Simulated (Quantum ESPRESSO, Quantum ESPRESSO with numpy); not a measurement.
## YN: strain of the first free axis against imposed strain, fitted and tested on a withheld row

System: YN, 1 Y and 1 N in the cell. From the study “YN under biaxial strain, [001] free”.

Method: DFT PBE, scalar-relativistic, plane waves, PseudoDojo norm-conserving pseudopotentials, table sr-pbe-0.4.1-standard (Quantum ESPRESSO 7.5). Settings shared by all rows: cutoff 84 Ry, 10×10×10 k-mesh, Gaussian occupations. Under compression the gap changes by -62 meV for each per cent of compression (line through 5 points, worst residual 0 meV). Under tension the gap changes by -44 meV for each per cent of tension (line through 5 points, worst residual 1 meV). The strain splits the valence top: the next level lies 67 meV below it at -1 % and 62 meV below it at +1 %. Without spin–orbit coupling, spacings that are not well above its splitting, and the hole masses, are not those of the real crystal. Semilocal functionals usually give gaps that are too small, and light masses that are too light along with them. Spin–orbit coupling is left out, which can shift and split bands of the heavier elements.

In-plane strain imposed, axis [001] free.

Results; the value marked ? is withheld:

```csv
imposed strain,strain of the first free axis
-0.02,0.01088
-0.015,0.00810
-0.01,?
-0.005,0.00266
0,0.00000
0.005,-0.00256
0.01,-0.00507
0.015,-0.00752
0.02,-0.00996
```

**Question.** What strain of the first free axis should the row at imposed strain = -0.01 hold? Fit a suitable law to the other rows.

**Law.** Within linear elasticity a free axis answers in proportion to the imposed strain x; a constant takes up the residual stress of the start and a quadratic term the anharmonic part. In symbols, η = c0 + c1 x + c2 x².

**Fit.** Least squares on 8 rows gives c0 = 2.0798e-5, c1 = -0.520879 and c2 = 1.12315.

```csv
imposed strain,computed,fit,computed − fit
-0.02,0.01088,0.010888,-0.000008
-0.015,0.00810,0.008087,0.000013
-0.005,0.00266,0.002653,0.000007
0,0.00000,0.000021,-0.000021
0.005,-0.00256,-0.002556,-0.000004
0.01,-0.00507,-0.005076,0.000006
0.015,-0.00752,-0.007540,0.000020
0.02,-0.00996,-0.009948,-0.000012
```

The ratio is c1 = -0.521, which is −2C12/C11.

**Prediction.** At imposed strain = -0.01 the law predicts 0.005342. The computed value is 0.00536, 0.000018 above the prediction (0.3 % of it). The row lies between fitted rows, so this is an interpolation. The miss is 1.4 times the rms residual of the fit, 0.000013.

Measured cost of this study's runs, whether or not they are used above (Quantum ESPRESSO's pw.x, PBE, YN, 2 atoms, cutoff 84 Ry), all on 4 MPI ranks of Arm Neoverse V1, shared host:

| run | k-mesh | dense mesh | runs | wall time |
| --- | --- | --- | --- | --- |
| SCF | 6×6×6 | – | 1 | 3.7 s |
| cell relaxation | 10×10×10 | – | 1 | 37 s |
| SCF | 10×10×10 | – | 20 | 9.8 to 21 s each |
| states at fixed density | 16×16×16 | 16×16×16 | 1 | 13 s |
| bands at fixed density | – | – | 18 | 5 to 18 s each |
| states at fixed density | 12×12×12 | 12×12×12 | 8 | 14 to 15 s each |

Each time is that of one step. Some steps read the files of earlier runs, which need not all be listed here.

[Launcher and loader lines and one remark on files are left out of these logs.]

[Logs are printed without paths, hosts, clocks, repeated set-up lines and the standing remarks that a program may print on its own settings, such as how far it seeks lower states.]

[Hosts, paths, dates, database ids (printed as entryN), source tags and the programs' standing remarks are cut or masked in the printed files.]
